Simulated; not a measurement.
# V_O (site 2) in Li5SbO5 (C2/m), charge 0, part 2 of 2

How does the lattice of Li5SbO5 (C2/m) respond to V_O (site 2) at charge 0, and which states lie at the filling edge? The model is a cell of 88 host atoms with 1 O taken out.

Plane-wave PAW DFT, PBEsol; relaxation and single points of a defect supercell.

So far: The starting structure; Geometry, PBEsol.

## (3) Single point on the relaxed structure

Level of this step: plane-wave PAW DFT, PBEsol; single point of a neutral defect supercell on the structure relaxed with PBEsol.

Defect states can disperse in a cell of this size, so the energy is taken again at a 2×2×2 shifted mesh, on the relaxed structure. This run also reports how far each state near the gap is spread.

The sampling is now a 2×2×2 shifted mesh.

Input file q0.point/input.yaml:

```yaml
crystal:
  checkpoint: "../q0.relax.run"
  host: checkpoint
basis:
  ecutwfc: 420
  xc_grid: 2
hamiltonian:
  xc: pbesol
kpoints:
  mp_grid: { grid: [2, 2, 2], shift: [0.5, 0.5, 0.5] }
scf:
  occupations: { method: fermi_dirac, width: 0.01 }
  max_iter: 80
output:
  forces: true
  eigenvalues: true
  charged_corrections:
    epsilon: [3.28, 3.42, 3.24]
    static_epsilon: [[14.06, 0.0, 0.71], [0.0, 11.71, 0.0], [0.71, 0.0, 10.3]]
    defect_position: [0.421045, 0.421045, 0.340731]
  eigenstates: { localisation: true }
  populations: true
  band_densities: [{ bands: [v1, v1] }, { bands: [c1, c1] }]
  write_density: true
  write_potential: true
  volumetric_format: npy
checkpoint:
  read: "../q0.relax.run"
  write: "../q0.point.run"
  compress: false
  write_wavefunctions: false
  write_every: 100000
```

Command:

```sh
> dft run input.yaml --threads 4 --pin off --max-ram 7536MiB --backend cpu --events-out ev --progress --plain --runs-dir out
```

Numbers of over 12 decimals in the logs are rounded to 6 here.

Output:

```text
[...]
crystal.checkpoint: the structure is that of <dir>, a `relax` run, at its step 8: its result, under pbesol at a charge of 0 e; 87 atoms read, 0 with a starting moment; crystal.structure_sha256 for this input is
[...]
Crystal: 87 atoms, lattice volume = 855.080 Å³
Basis set: ecut = 420 eV, 16739 PW (Γ), exchange–correlation on 144×144×160 points (8 copies of the dense FFT grid, shifted against one another)
Bands: 324, of which v1, the nominal top of the filled ones, is band 237 counted from 1 (236 counted from 0)
Symmetry: 1 space group operations
[...]
k-points: 4 of 8 (time reversal used)
[...]
Stability of the state it starts from, as read at its close in the unpolarized treatment: not read negative (Ritz values of 1 − χ₀K, real part plus size of imaginary part, from 1.0 to 1.2, by its mixing steps under no symmetry)
[...]
iter 1 solved again at ethr=3.21e-6 eV; its pass at ethr=3.10e-3 eV (dr2=1.52e-2 eV) is discarded
[...]
SCF iter   8: F=-81322.765036 eV  HF=-81322.765036 eV  |F-HF|=1.34e-8  |Δ(HF+E_count)|=   5.12e-8  Δρ=1.98e-6  dr2=3.63e-8  ethr=2.11e-11  ⟨swp⟩=17.8  Hψ=9644  notcnv=0
SCF 1 converged in 8 iterations: F = -81322.765036 eV  dr2 = 3.63e-8
[...]
SCF converged after 8 iterations
Free energy (F): -81322.765036 eV
[...]
Internal energy: -81322.765036 eV  (E = F + TS)
E sigma→0 (E₀):  -81322.765036 eV
Fermi energy:    7.298419 eV
[...]
--- Forces (eV/Å), atoms counted from 1 ---
  atom   1  Li     0.00834810     0.00317509     0.01599532
  atom   2  Li    -0.00318077     0.00709873     0.00052935
  atom   3  Li     0.00159522    -0.00160108     0.00485781
  [... 1 atom left out ...]
  atom   5  Li    -0.00986493     0.00082156    -0.00432163
  [... 4 atoms left out ...]
  atom  10  O      0.03401251     0.00153061    -0.03946271
  [... 10 atoms left out ...]
  atom  21  O     -0.04655844    -0.00047051     0.03313685
  atom  22  Li     0.02437211    -0.01065276     0.02409990
  [... 21 atoms left out ...]
  atom  44  Li     0.01742432     0.02218845     0.01975482
  [... 17 atoms left out ...]
  atom  62  O     -0.00881515    -0.14197388    -0.02931966
  [... 4 atoms left out ...]
  atom  67  Li    -0.01035450    -0.00202669     0.01817866
  [... 4 atoms left out ...]
  atom  72  O      0.06073128    -0.00037798     0.00804845
  [... 9 atoms left out ...]
  atom  82  Sb    -0.05240628     0.02236168    -0.08653276
  [... 5 atoms left out ...]
  max |Σ_I F_I| component: 2.05e-5 eV/Å
--- Band table (eV) ---
[...]
[... further k-points left out ...]
--- Löwdin populations: 87 sites ---
  site symbol       q [e]
     0     Li      2.2629
     1     Li      2.2472
     2     Li      2.2844
  [... 1 atom left out ...]
     4     Li      2.2764
  [... 4 atoms left out ...]
     9      O      7.0826
  [... 10 atoms left out ...]
    20      O      7.1361
    21     Li      2.2794
  [... 21 atoms left out ...]
    43     Li      2.2656
  [... 17 atoms left out ...]
    61      O      6.9712
  [... 4 atoms left out ...]
    66     Li      2.2630
  [... 4 atoms left out ...]
    71      O      7.1334
  [... 9 atoms left out ...]
    81     Sb     13.5881
  [... 5 atoms left out ...]
  spilling = 0.009612 (of n_electrons = 474.000000)
--- Band densities, each state counted as filled ---
  window                                       electrons  max residual (eV)  cut levels
  bands: [v1, v1]                               2.000000             3.0e-9           0
  bands: [c1, c1]                               2.000000             1.2e-4           0
```

Wall time 2.1 min (4 threads of Intel Xeon Platinum 8259CL at 2.50GHz (Skylake/Cascade Lake), shared host); peak memory 5 GiB; 7.4 min of CPU time.

The column dr2 measures how far the density is from self-consistency, as an energy; F and HF (Harris–Foulkes) agree once it is small.

Under PBEsol at a 2×2×2 shifted mesh the largest force component on this structure is 0.14 eV/Å, so it isn't at rest in these settings.

From eigenstates.tsv, first k-point; energies on the run's zero. The participation number counts the atoms that a state is spread over, of 87; bands count from 0.

| spin | band | energy (eV) | occupation | participation | largest share on | share |
| --- | --- | --- | --- | --- | --- | --- |
| both | 231 | 4.723 | 2.00 | 10.2 | O18 | 0.15 |
| both | 232 | 4.748 | 2.00 | 25.9 | O20 | 0.09 |
| both | 233 | 4.829 | 2.00 | 8.9 | O86 | 0.25 |
| both | 234 | 4.845 | 2.00 | 6.9 | O86 | 0.30 |
| both | 235 | 4.941 | 2.00 | 11.1 | O21 | 0.14 |
| both | 236 | 6.284 | 2.00 | 8.3 | Sb82 | 0.24 |
| both | 237 | 8.358 | 0.00 | 41.7 | Sb49 | 0.07 |
| both | 238 | 8.739 | 0.00 | 31.1 | Sb71 | 0.07 |
| both | 239 | 8.918 | 0.00 | 39.3 | Sb49 | 0.05 |
| both | 240 | 9.508 | 0.00 | 25.3 | Sb16 | 0.11 |
| both | 241 | 9.829 | 0.00 | 26.5 | Li67 | 0.11 |

Under PBEsol at the first k-point of a 2×2×2 shifted mesh, the highest filled state is spread over 8 of 87 atoms, and the lowest empty one, 2.07 eV above it, is spread over 42 of 87 atoms.

Valence electrons by atom (Löwdin), nearest atoms first, with the excess over far atoms of the same element, which can also hold differences between inequivalent host sites (the log counts sites from 0):

| atom | distance from the centre (Å) | electrons | excess |
| --- | --- | --- | --- |
| Sb82 | 1.77 | 13.588 | 0.712 |
| Li5 | 2.16 | 2.276 | 0.017 |
| Li22 | 2.22 | 2.279 | 0.020 |
| Li44 | 2.27 | 2.266 | 0.006 |
| Li3 | 2.33 | 2.284 | 0.025 |
| Li67 | 2.44 | 2.263 | 0.004 |
| O62 | 2.65 | 6.971 | -0.082 |
| O72 | 2.81 | 7.133 | 0.080 |

Smooth density of the highest filled band in the ac plane at fractional y = 0.421, through the centre, with atoms of O and Li within 0.45 Å of it.

Values in Å⁻³, 13 rows by 16 columns, each cell a mean:
```
0.00 0.00 0.00 0.00 0.00 0.00 0.00 0.00 0.00 0.00 0.00 0.00 0.00 0.00 0.00 0.00
0.00 0.00 0.00 0.00 0.00 0.00 0.01 0.01 0.00 0.00 0.00 0.00 0.00 0.00 0.00 0.00
0.00 0.00 0.00 0.00 0.00 0.00 0.01 0.01 0.00 0.00 0.00 0.00 0.00 0.00 0.00 0.00
0.00 0.00 0.00 0.00 0.00 0.00 0.01 0.01 0.00 0.00 0.00 0.00 0.00 0.00 0.00 0.00
0.00 0.00 0.00 0.00 0.00 0.01 0.16 0.13 0.00 0.00 0.00 0.00 0.00 0.00 0.00 0.00
0.00 0.00 0.00 0.00 0.00 0.01 0.22 0.26 0.01 0.00 0.00 0.00 0.00 0.00 0.00 0.00
0.00 0.00 0.00 0.00 0.00 0.00 0.02 0.04 0.04 0.02 0.00 0.00 0.00 0.00 0.00 0.00
0.00 0.00 0.00 0.00 0.00 0.02 0.07 0.16 0.11 0.03 0.00 0.00 0.00 0.00 0.00 0.00
0.00 0.00 0.00 0.00 0.01 0.02 0.06 0.07 0.04 0.00 0.00 0.00 0.00 0.00 0.01 0.00
0.00 0.00 0.00 0.00 0.00 0.01 0.02 0.01 0.00 0.00 0.00 0.00 0.00 0.00 0.00 0.00
0.00 0.00 0.00 0.00 0.00 0.00 0.00 0.00 0.00 0.00 0.00 0.00 0.00 0.00 0.00 0.00
0.00 0.00 0.00 0.00 0.00 0.00 0.00 0.01 0.00 0.00 0.00 0.00 0.00 0.00 0.00 0.00
0.00 0.00 0.00 0.00 0.00 0.00 0.00 0.00 0.00 0.00 0.00 0.00 0.00 0.00 0.00 0.00
```
Columns run along a (10.5 Å), rows up along c (11.6 Å). Atoms in or near the plane, at fractional coordinates: O at (0.43, 0.09), O at (0.43, 0.84), O at (0.43, 0.60), O at (0.93, 0.34), O at (0.93, 0.09), Li at (0.85, 0.67), O at (0.91, 0.84), O at (0.92, 0.59).

Smooth density of the lowest empty band in the ac plane at fractional y = 0.421, through the centre, with atoms of O and Li within 0.45 Å of it.

Values in units of 1e-2 Å⁻³, 13 rows by 16 columns, each cell a mean:
```
1.9 2.2 0.8 0.1 0.0 0.0 0.1 0.5 1.2 1.3 0.4 0.0 0.0 0.0 0.0 0.5
0.2 0.3 0.1 0.1 0.1 0.0 2.5 3.4 0.2 0.2 0.0 0.0 0.1 0.0 1.9 3.8
0.0 0.1 0.1 0.2 0.2 0.3 0.7 0.2 0.0 0.0 0.1 0.1 0.2 0.5 1.3 0.5
0.0 0.1 0.1 0.1 0.2 0.2 0.1 0.1 0.0 0.0 0.0 0.1 0.1 0.3 0.3 0.1
0.1 0.1 0.0 0.0 0.0 0.1 0.5 0.5 0.0 0.0 0.0 0.0 0.0 0.1 0.4 0.3
0.3 0.7 0.4 0.1 0.0 0.1 0.7 1.0 0.2 0.2 0.1 0.0 0.0 0.2 1.0 2.0
0.9 1.0 0.5 0.0 0.0 0.0 0.1 0.3 0.5 0.6 0.2 0.0 0.0 0.0 0.1 0.3
0.4 0.4 0.1 0.0 0.1 0.1 0.1 0.5 0.6 0.3 0.0 0.0 0.0 0.0 0.2 0.5
0.1 0.0 0.1 0.2 0.3 0.3 0.3 0.2 0.2 0.1 0.0 0.0 0.1 0.1 0.9 2.2
0.0 0.1 0.2 0.3 0.4 0.5 0.5 0.4 0.2 0.1 0.1 0.1 0.1 0.2 0.2 0.1
0.0 0.0 0.1 0.1 0.1 0.3 0.5 0.2 0.1 0.1 0.1 0.0 0.0 0.1 0.3 0.1
0.5 0.5 0.2 0.0 0.0 0.2 0.9 3.0 0.5 0.3 0.2 0.0 0.1 0.4 1.8 4.8
1.5 2.5 1.5 0.2 0.1 0.1 0.2 0.9 1.1 1.5 0.8 0.1 0.1 0.1 0.6 2.2
```
Columns run along a (10.5 Å), rows up along c (11.6 Å). Atoms in or near the plane, at fractional coordinates: O at (0.43, 0.09), O at (0.43, 0.84), O at (0.43, 0.60), O at (0.93, 0.34), O at (0.93, 0.09), Li at (0.85, 0.67), O at (0.91, 0.84), O at (0.92, 0.59).

Valence density in the ac plane at fractional y = 0.421, through the centre, with atoms of O and Li within 0.45 Å of it. It is the smooth field of the valence electrons, not physical close to the nuclei.

Ten steps, logarithmic in the rise over the least value, from '0' (0.0 e/Å³) to '9' (6.7 e/Å³), each cell a mean:
```
67643211221223577642211322234
55432222332345554332223422344
43222211124787642222221235786
42111100136998631122110247997
31000000136886411000000247885
11100000123443123100000134442
11000000132111234101111232111
21001111453244421112223652233
42112211233688632123322434676
53222211135899742223211137998
55543211135787544332110247987
67753211123444577532100134554
67643222321235787532111222234
54433332211234665322223422345
53223321001123433222212124787
52112210000112211111110147998
32110000000000000000000247886
35410000000000000000000134443
34300111100001111000000222111
32112222342234421001112542233
53122332343578742112212323677
63222221124799753222211136999
55543211124787655443210136887
67754210113444567643210124555
```
Columns run along a (10.5 Å), rows up along c (11.6 Å). Atoms in or near the plane, at fractional coordinates: O at (0.43, 0.09), O at (0.43, 0.84), O at (0.43, 0.60), O at (0.93, 0.34), O at (0.93, 0.09), Li at (0.85, 0.67), O at (0.91, 0.84), O at (0.92, 0.59).

## (4) What came out

* charge: 0
* total moment: none, the run has no spin polarisation
* energy gained in the first finished relaxation of this state as set up: 1.97 eV, from the randomly displaced start
* largest displacement from the ideal sites: 0.33 Å
* atoms nearest to the centre: Sb 1.77, Li 2.16, Li 2.22, Li 2.27, Li 2.33, Li 2.44 Å
* highest filled state at the first k-point: spread over 8 of 87 atoms
* lowest empty state at the first k-point: 2.07 eV above it, spread over 42 of 87 atoms

**Reading.** At charge 0 the cell relaxes by 1.97 eV from its start (a figure that depends in part on that start) in its first finished relaxation; after the last one (PBEsol) atoms stand up to 0.33 Å from the ideal sites; at the first k-point the highest filled state is spread over 8 of 87 atoms and the lowest empty one lies 2.07 eV above it. The energy fell by 1.970 eV from the randomly displaced start; against the sites as typed, Li67 ends farthest off, by 0.33 Å, once the mean shift is taken out. Limits: the images are only 8.1 Å apart; PBEsol makes the gap too small and tends to spread out bound carriers; spin–orbit coupling, which can matter with heavy atoms, is left out; force components of up to 0.14 eV/Å remain in a run at the final settings.

[Logs are printed without paths, hosts, clocks, repeated set-up lines and the standing remarks that a program may print on its own settings, such as how far it seeks lower states.]

[Hosts, paths, dates, database ids (printed as entryN), source tags and the programs' standing remarks are cut or masked in the printed files.]

[A defect's name tells the site on which it was built; relaxed atoms can leave that site.]

[For some hosts the program warned that the k-mesh of the response run may be too coarse for force constants and the static dielectric constant; such warnings are not shown here.]
